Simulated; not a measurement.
# Lattice dynamics of Ru (P6_3/mmc, 2 atoms in the cell), part 2 of 2

How does Ru (P6_3/mmc, 2 atoms in the cell) vibrate, and is this structure a minimum?

DFT PBEsol, scalar-relativistic, plane waves, PAW; PAW set soft_1.

So far. Step 3 (Tight relaxation): The forces vanish by symmetry and the pressure is -0.001 GPa, within the tolerances set. The cell now holds 13.32 Å³/atom. The relaxed cell has a = 2.691, c = 4.248 Å (conventional setting).

## (4) Linear response at the zone centre

The zone centre comes first: it holds the modes that light can see, as far as symmetry allows. No field response is asked, since the mesh shows no gap.

File input.yaml:

```yaml
crystal:
  lattice:
    - [2.6911927673, 0.0, 0.0]
    - [-1.3455963837, 2.330641303, 0.0]
    - [0.0, 0.0, 4.2476574495]
  atoms:
    - { symbol: Ru, position: [0.3333333333, 0.6666666667, 0.25] }
    - { symbol: Ru, position: [0.6666666667, 0.3333333333, 0.75] }
kpoints:
  mp_grid: { grid: [21, 21, 12] }
hamiltonian:
  xc: pbesol
  pseudopotentials: { kind: paw, paw: { folder: soft_1 }, xc_functional: pbe }
scf:
  occupations: { method: methfessel_paxton, width: 0.2 }
output:
  eigenvalues: true
phonons:
  method: dfpt
```

The run is started by

```
> dft run input.yaml --threads 4 --pin off --max-ram 15360MiB --backend cpu --events-out ev --progress --plain --runs-dir out
```

Numbers of over 12 decimals in the logs are rounded to 6 here.

What it wrote:

```text
zone centre: on kpoints.mp_grid the ground state, and the responses unless they are solved on pairs of k-points, stand on 847 of the mesh's 5292 k-points, reduced under 4 symmetry operations, with k and −k counted as one. Each operation leaves every solved displacement unchanged or reverses it
[...]
Crystal: 2 atoms, lattice volume = 26.642 Å³
Basis set: ecut = 420 eV, 537 PW (Γ), exchange–correlation on 36×36×60 points (8 copies of the dense FFT grid, shifted against one another)
Bands: 20, of which v1, the nominal top of the filled ones, is band 16 counted from 1 (15 counted from 0)
Symmetry: 24 space group operations
k-points: 847 of 5292 (irreducible under 4 space group operations, time reversal used)
[...]
SCF iter   1: F=—  HF=-11634.559313 eV  |F-HF|=—  |Δ(HF+E_count)|=         —  Δρ=1.31e-1  dr2=4.35e0  ethr=3.10e-3  ⟨swp⟩=5.1  Hψ=147738  notcnv=0  defer=77
automatic band count: the SCF goes on with 24 bands, as 20 were too few: they end inside the smearing window of the response
[...]
SCF iter   2: F=—  HF=-11633.558309 eV  |F-HF|=—  |Δ(HF+E_count)|=    1.00e0  S|Δr|=    0.00e0  Δρ=7.48e-2  dr2=1.41e0  ethr=3.10e-3  ⟨swp⟩=2.8  Hψ=39944  notcnv=0  defer=2315
[...]
SCF iter   8: F=-11633.094392 eV  HF=-11633.094392 eV  |F-HF|=0.00e0  |Δ(HF+E_count)|=  5.82e-11  S|Δr|=    0.00e0  Δρ=1.78e-7  dr2=6.18e-12  ethr=1.00e-12  ⟨swp⟩=9.0  Hψ=118463  notcnv=0
SCF 1 converged in 8 iterations: F = -11633.094392 eV  dr2 = 6.18e-12
[...]
DFPT response loops at Γ: preconditioner auto → Kerker (q_TF=auto, 2.813 Å⁻¹) (partly filled bands, converged f_vac=0.000); β = 1.00, the filter's whole step (`scf.mixing.beta` (0.50) is not read by the response loops under this deck's `scf.mixing.preconditioner`; to damp them name `kerker` or `kerker_dos`, under which they read `scf.mixing.beta`, and type it under 1.00, their step now; both keys bind the ground state too); Broyden in place of MSR1
SCF converged after 8 iterations
[...]
Free energy (F): -11633.094392 eV
[...]
Internal energy: -11633.092733 eV  (E = F + TS)
E sigma→0 (E₀):  -11633.093977 eV
Entropy (-TS):   -0.001659 eV (-0.829 meV/atom)
Fermi energy:    23.739074 eV
[...]
--- Band table (eV; the first three rows and the last of 847) ---
  k-point 0: bands = [... 12 lower, 21.2493, 21.7525, 21.7525, 22.2743, 22.2743, 24.9556, 24.9556, 25.0085, ... 4 higher]
  k-point 1: bands = [... 12 lower, 21.2080, 21.7030, 21.7030, 22.3917, 22.3917, 24.7384, 24.9626, 24.9626, ... 4 higher]
  k-point 2: bands = [... 12 lower, 21.0937, 21.5688, 21.5688, 22.6869, 22.6869, 24.0429, 24.9669, 24.9669, ... 4 higher]
  k-point 846: bands = [... 12 lower, 20.8978, 20.8978, 22.2390, 22.2390, 25.4827, 25.4827, 28.3405, 28.3405, ... 4 higher]
--- Phonons (Γ-DFPT): 2 representative perturbations + reference, on 847 of 5292 k-points (Σ response iterations 6) ---
  k mesh reduced under 4 symmetry operations, with k and −k counted as one. Each operation leaves every solved displacement unchanged or reverses it
  ASR residual: 1.823e-4 → 0.000e0 eV/Å²; symmetrization residual: 9.123e-10 eV/Å²
  ASR residual per site (eV/Å²): 1.82e-4 1.82e-4
  Γ frequencies (cm⁻¹): 0.00 0.00 0.00 206.75 206.75 268.78
  non-analytic LO–TO correction: not included (Born effective charges unavailable; polar crystals: no LO–TO splitting at Γ)
```

Wall time 34 s (4 threads of Arm Neoverse V2, shared host); peak memory 1.5 GiB.

This step gave:

| Item | Value |
| --- | --- |
| sum-rule residual before enforcement | 1.82e-4 eV/Å² |
| point group | 6/mmm |
| highest optical mode at the zone centre (no LO-TO term) | 268.8 cm⁻¹ |
| lowest optical zone-centre mode | 206.8 cm⁻¹ |

Patterns of degenerate modes are one choice out of their space. Modes at Γ:

```
mode  frequency (cm⁻¹)  symmetry
   1               0.0  acoustic
   2               0.0  acoustic
   3               0.0  acoustic
   4             206.8       E2g
   5             206.8       E2g
   6             268.8       B1g
```

Displacements in mode 4 (206.8 cm⁻¹), the largest set to 1:
```
Ru1  0.00  1.00  0.00
Ru2  0.00 -1.00  0.00
```

Displacements in mode 6 (268.8 cm⁻¹), the largest set to 1:
```
Ru1  0.00  0.00  1.00
Ru2  0.00  0.00 -1.00
```

Before it was imposed, the acoustic sum rule was missed by 1.8e-4 eV/Å². Small misses are needed for a sound result but don't prove that mesh and cutoff are converged. The lowest optical mode is real, 207 cm⁻¹.

## (5) Response at finite wavevector

Stability and thermal properties need the whole zone. Linear response on a 3×3×4 q mesh gives force constants as far as a supercell of that size would.

input.yaml, as its differences from that of step 4:

```diff
@@ -19 +19,9 @@
   method: dfpt
+  qmesh: [3, 3, 4]
+  temperatures: { t_max: 1000, t_step: 50 }
+  qpath:
+    path:
+      - [[0.0, 0.0, 0.0], [0.5, 0.0, 0.0], [0.33333333, 0.33333333, 0.0], [0.0, 0.0, 0.0], [0.0, 0.0, 0.5], [0.5, 0.0, 0.5], [0.33333333, 0.33333333, 0.5], [0.0, 0.0, 0.5]]
+      - [[0.5, 0.0, 0.5], [0.5, 0.0, 0.0]]
+      - [[0.33333333, 0.33333333, 0.5], [0.33333333, 0.33333333, 0.0]]
+    npoints: 10
```

What it wrote:

```text
[...]
Crystal: 2 atoms, lattice volume = 26.642 Å³
Basis set: ecut = 420 eV, 537 PW (Γ), exchange–correlation on 36×36×60 points (8 copies of the dense FFT grid, shifted against one another)
Bands: 20, of which v1, the nominal top of the filled ones, is band 16 counted from 1 (15 counted from 0)
Symmetry: 24 space group operations
k-points: 336 of 5292
[...]
SCF iter   1: F=—  HF=-11634.559300 eV  |F-HF|=—  |Δ(HF+E_count)|=         —  Δρ=1.31e-1  dr2=4.35e0  ethr=3.10e-3  ⟨swp⟩=5.1  Hψ=58693  notcnv=0  defer=36
[...]
SCF iter   8: F=-11633.094392 eV  HF=-11633.094392 eV  |F-HF|=0.00e0  |Δ(HF+E_count)|=  5.82e-11  S|Δr|=    0.00e0  Δρ=1.76e-7  dr2=6.02e-12  ethr=1.00e-12  ⟨swp⟩=8.9  Hψ=46872  notcnv=0
SCF 1 converged in 8 iterations: F = -11633.094392 eV  dr2 = 6.02e-12
[...]
NSCF: frozen V_eff on 336 k-points
[...]
DFPT response loops at q = (0, 0, 0) (fractional): preconditioner auto → Kerker (q_TF=auto, 2.813 Å⁻¹) (partly filled bands, converged f_vac=0.000); β = 1.00, the filter's whole step (`scf.mixing.beta` (0.50) is not read by the response loops under this deck's `scf.mixing.preconditioner`; to damp them name `kerker` or `kerker_dos`, under which they read `scf.mixing.beta`, and type it under 1.00, their step now; both keys bind the ground state too); Broyden in place of MSR1
[...]
SCF converged after 8 iterations
[...]
Free energy (F): -11633.094392 eV
[...]
Internal energy: -11633.092733 eV  (E = F + TS)
E sigma→0 (E₀):  -11633.093977 eV
Entropy (-TS):   -0.001659 eV (-0.829 meV/atom)
Fermi energy:    23.739074 eV
[...]
--- Band table (eV; the first three rows and the last of 336) ---
  k-point 0: bands = [... 12 lower, 21.2493, 21.7525, 21.7525, 22.2743, 22.2743, 24.9556, 24.9556, 25.0085, ... 4 higher]
  k-point 1: bands = [... 12 lower, 21.2080, 21.7030, 21.7030, 22.3917, 22.3917, 24.7384, 24.9626, 24.9626, ... 4 higher]
  k-point 2: bands = [... 12 lower, 21.0937, 21.5688, 21.5688, 22.6869, 22.6869, 24.0429, 24.9669, 24.9669, ... 4 higher]
  k-point 335: bands = [... 12 lower, 20.9272, 20.9272, 22.5023, 22.5023, 24.9933, 24.9933, 32.2929, 32.2929, ... 4 higher]
--- Phonons (Γ-DFPT): 2 representative perturbations + reference (Σ response iterations 6) ---
  ASR residual: 1.784e-4 → 0.000e0 eV/Å²; symmetrization residual: 9.125e-10 eV/Å²
  ASR residual per site (eV/Å²): 1.78e-4 1.78e-4
  Γ frequencies (cm⁻¹): 0.00 0.00 0.00 206.75 206.75 268.78
--- Phonons (arbitrary-q DFPT): 9 irreducible q on the 3×3×4 mesh ---
  q = [0.0000, 0.0000, 0.0000] (star 1, of the zone-centre solve; hermiticity 6.79e-11, symmetrization 3.40e-11): -0.00 0.00 0.00 206.75 206.75 268.78
  q = [0.0000, 0.0000, 0.2500] (star 2, 2 solved perturbations in 2028 linear systems a pass and spin channel, the states on 1452 of 5292 k-point pairs; hermiticity 3.18e-9, symmetrization 1.59e-9): 73.51 73.51 137.76 186.58 186.58 242.17
[...]
q = [0.0000, 0.3333, 0.0000] (star 6, 3 solved perturbations on 1617 of 5292 k-point pairs; hermiticity 3.67e-7, symmetrization 3.86e-10): 141.56 157.72 209.55 226.71 227.00 243.43
[...]
sum rule: each row above includes the acoustic sum rule's correction from the zone centre's row sums; it moved no ω² by more than (0.69 cm⁻¹)²
  mesh force constants: q→R imaginary residual 0.00e0; ASR residual 1.784e-4 → 0.000e0 eV/Å²; symmetrization residual 2.132e-14 eV/Å²
  interpolated dispersion: 93 rows × 6 modes
  density of states and harmonic sums: on the 27×27×16 q-mesh, interpolated from the force constants of a 3×3×4 supercell (no non-analytic term)
  largest difference from the sums on the solved wave vectors: F 1.59e-2 eV, S 2.30e-5 and C_V 7.16e-6 eV/K
  zero-point energy: 0.075971 eV/cell   skipped modes (ω ≤ 0): 3   left out of the sums: 4.29e-5 of the cell's modes: C_V's classical limit lies that fraction below 3 k_B per atom; for a crystal, a wire or a layer, F and S can be off by more, and a phonons.interpolated_qmesh denser along its periods is the remedy for the sampling
```

Run time: 6.8 min. Hardware: 4 threads; peak memory 3.9 GiB; 26 min of CPU time.

This step gave:

- sum-rule residual before enforcement: 1.78e-4 eV/Å²
- lowest frequency on the path: 0 cm⁻¹
- highest frequency on the path or at a solved wavevector: 280.1 cm⁻¹
- mean frequency: 204.3 cm⁻¹
- Debye temperature (second moment): 389 K
- logarithmic mean frequency: 198.3 cm⁻¹
- lowest mode on the q mesh (acoustic modes at Γ apart): 73.51 cm⁻¹
- zero-point energy per atom: 37.99 meV
- heat capacity at 300 K: 22.97 J/(mol atoms K)
- vibrational entropy at 300 K: 27.22 J/(mol atoms K)

Frequencies (cm⁻¹) solved at each irreducible wavevector; negative means imaginary. Frequencies by wavevector, by row:

```
q in reciprocal lattice units  star  mode 1  mode 2  mode 3  mode 4  mode 5  mode 6
                        0 0 0     1       0       0       0   206.8   206.8   268.8
                     0 0 0.25     2    73.5    73.5   137.8   186.6   186.6   242.2
                     0 0 -0.5     1   141.2   141.2   141.2   141.2     221     221
                   0 0.3333 0     6   141.6   157.7   209.6   226.7     227   243.4
                0 0.3333 0.25    12   152.2   159.3     208   220.2   248.8   266.8
                0 0.3333 -0.5     6   170.6   170.6   193.4   193.4   268.8   268.8
              0.3333 0.3333 0     2   185.3   185.3   211.4   211.4   216.2   270.1
           0.3333 0.3333 0.25     4   187.7   187.7     225   235.1   235.1   256.7
           0.3333 0.3333 -0.5     2   180.7   180.7   240.9   240.9   245.2   245.2
```

Interpolated from a 3×3×4 q mesh, rough between the solved points. Phonon branches along the path, in cm⁻¹:

```
    point  branch 1  branch 2  branch 3  branch 4  branch 5  branch 6
        Γ         0         0         0       207       207       269
  halfway       119       131       190       222       229       232
        M       158       184       185       230       252       258
  halfway       178       185       185       219       241       265
        K       185       185       211       211       216       270
  halfway       138       145       200       220       232       233
        Γ         0         0         0       207       207       269
  halfway        74        74       138       187       187       242
        A       141       141       141       141       221       221
  halfway       161       161       181       181       255       255
        L       182       182       202       202       279       279
  halfway       181       181       215       215       268       268
        H       181       181       241       241       245       245
  halfway       164       164       192       192       260       260
        A       141       141       141       141       221       221
jump to L       182       182       202       202       279       279
  halfway       172       173       213       224       270       272
        M       158       184       185       230       252       258
jump to H       181       181       241       241       245       245
  halfway       188       188       225       235       235       257
        K       185       185       211       211       216       270
```

The phonon branches as a text plot (rows in cm⁻¹):

```
    274 |           ***       *         *****            **     *
    263 |**     ****   *    ** *       *     *   ***       **  *
    251 |  *  ****      *  *          *       ***   *       ***
    239 |   ** *  **    ***     *    *         *     *       **
    228 |   ******* * **  *      ****         * *     **  *** **
    216 | ****     ******* **     *         **   *      ***    **
    204 |*    *     * *  *   ***         ***      *      * *
    193 |      *      ***              **          *           *
    181 |       ********  *     **    *  *********  *    * **** *
    169 |      *  *     *        *     **         ** *   ***
    158 |   * ****       *        *  **             ***     *
    146 |    **            *       ***                ***
    134 |    *                  * *
    123 |  *              *
    111 |   *             *
     99 |   *              **    *
     88 | **               *
     76 |  *                    *
     64 | *                 *
     53 | *                  * *
     41 |*
     29 |*                   * *
     18 |
      6 |                     *
         Γ      M    K        Γ   A       L    H       A|L M|H  K
```

Tetrahedra on a 27×27×16 mesh, mean over bins of 5 cm-1. Interpolated from a 3×3×4 q mesh, rough between the solved points. Phonon density of states against wavenumber; read off at these points:

wavenumber (cm⁻¹), phonon density of states (1/cm⁻¹/cell) and a bar:
```
        2     0.0000 
       12     0.0000 
       18     0.0001 
       28     0.0003 
       32     0.0003 
       42     0.0006 
       48     0.0008 
       58     0.0012 #
       62     0.0014 #
       72     0.0020 #
       78     0.0023 #
       88     0.0031 #
       92     0.0036 ##
      102     0.0048 ##
      108     0.0055 ###
      118     0.0073 ###
      122     0.0085 ####
      132     0.0115 #####
      138     0.0135 ######
      148     0.0189 #########
      152     0.0226 ##########
      162     0.0346 ################
      168     0.0448 #####################
      178     0.0504 #######################
      182     0.0501 #######################
      192     0.0399 ##################
      198     0.0377 #################
      208     0.0649 ##############################
      212     0.0465 #####################
      222     0.0533 #########################
      228     0.0465 #####################
      238     0.0251 ############
      242     0.0282 #############
      252     0.0449 #####################
      258     0.0529 ########################
      262     0.0615 ############################
      268     0.0476 ######################
      272     0.0276 #############
      282     0.0001
```

Second derivatives of the energy by pair, one row for each kind of neighbour of each atom listed. Each entry sums the pair over the periodic images of the supercell that the q mesh stands for, and in a polar crystal it holds the long-range dipole part too. Force constants by pair, by row:

```
atom  neighbour  distance (Å)  third of the trace (eV/Å²)  along the pair's line (eV/Å²)
 Ru1     itself             0                       16.26                              –
 Ru1         Ru         2.632                      -1.277                         -3.422
 Ru1         Ru         2.691                     -0.9004                         -2.457
 Ru1         Ru         3.764                     -0.0935                        -0.8529
 Ru1         Ru         4.248                     -0.3896                         -1.094
 Ru1         Ru         4.627                     -0.1624                        -0.3103
 Ru1         Ru         4.661                     -0.3875                        -0.6464
 Ru1         Ru         5.028                      0.0072                        -0.0424
 Ru1         Ru         6.306                      0.0206                         0.0049
 Ru2     itself             0                       16.26                              –
 Ru2         Ru         2.632                      -1.277                         -3.422
 Ru2         Ru         2.691                     -0.9004                         -2.457
 Ru2         Ru         3.764                     -0.0935                        -0.8529
 Ru2         Ru         4.248                     -0.3896                         -1.094
 Ru2         Ru         4.627                     -0.1624                        -0.3103
 Ru2         Ru         4.661                     -0.3875                        -0.6464
 Ru2         Ru         5.028                      0.0072                        -0.0424
 Ru2         Ru         6.306                      0.0206                         0.0049
```

Harmonic thermodynamic functions per atom, from the density of states. Interpolated from a 3×3×4 q mesh, rough between the solved points. Thermodynamic functions, by row:

```
T (K)  F_vib (meV/atom)  S (J/mol-atom/K)  C_V (J/mol-atom/K)
    0             37.99                 0                   0
   50             37.88             0.961                3.27
  100             36.13              6.31               12.85
  200             23.13              18.3               20.79
  300             -0.69             27.22               22.97
  400            -32.53             33.95                23.8
  500             -70.6             39.31                24.2
  600            -113.7             43.75               24.43
  700            -161.1             47.52               24.56
  800            -212.1             50.81               24.65
  900            -266.2             53.72               24.71
 1000            -323.3             56.32               24.75
```

Harmonic mean-square displacement, third of the trace. Interpolated from a 3×3×4 q mesh, rough between the solved points. Mean square displacements, by row:

```
T (K)  Ru1 U_eq (Å²)  Ru2 U_eq (Å²)
    0        8.80e-4        8.80e-4
  100        0.00108        0.00108
  300        0.00232        0.00232
  600        0.00444        0.00444
```

Symmetry leaves 9 wavevectors to solve. The lowest mode among them, the acoustic zeros apart, lies at q = (0, 0, 0.25) and is real, 73.5 cm⁻¹.

## (6) Results

| Item | Value |
| --- | --- |
| space group after relaxation (within 0.01 Å) | P6_3/mmc |
| volume per atom | 13.3 Å³ |
| electronic character | no gap on this mesh |
| highest optical mode at the zone centre (no LO-TO term) | 269 cm⁻¹ |
| lowest optical zone-centre mode | 207 cm⁻¹ |
| lowest mode on the q mesh (acoustic modes at Γ apart) | 73.5 cm⁻¹ |
| highest frequency on the path or at a solved wavevector | 280 cm⁻¹ |
| zero-point energy per atom | 38.0 meV |
| heat capacity at 300 K | 23.0 J/(mol atoms K) |
| vibrational entropy at 300 K | 27.2 J/(mol atoms K) |
| Debye temperature (second moment) | 389 K |
| imaginary modes on the 3×3×4 q mesh | none |

**Reading.** The structure is a minimum as far as tested: no mode is imaginary at the 9 irreducible wavevectors of the 3×3×4 mesh, and the softest away from the acoustic zeros lies at 74 cm⁻¹. The optical modes at Γ span 207 to 269 cm⁻¹. The q mesh stands for a supercell only 8.1 Å across, so branches between the solved wavevectors are rough. With no gap, or one that is small against the smearing, the frequencies hang on the k mesh and the smearing, most of all near Kohn anomalies. The PAW files were made for PBE and serve the other functionals too. These are harmonic frequencies at zero temperature: anharmonic shifts, linewidths and thermal expansion are left out.

[Logs are printed without paths, hosts, clocks, repeated set-up lines and the standing remarks that a program may print on its own settings, such as how far it seeks lower states.]

[Hosts, paths, dates, database ids (printed as entryN), source tags and the programs' standing remarks are cut or masked in the printed files.]
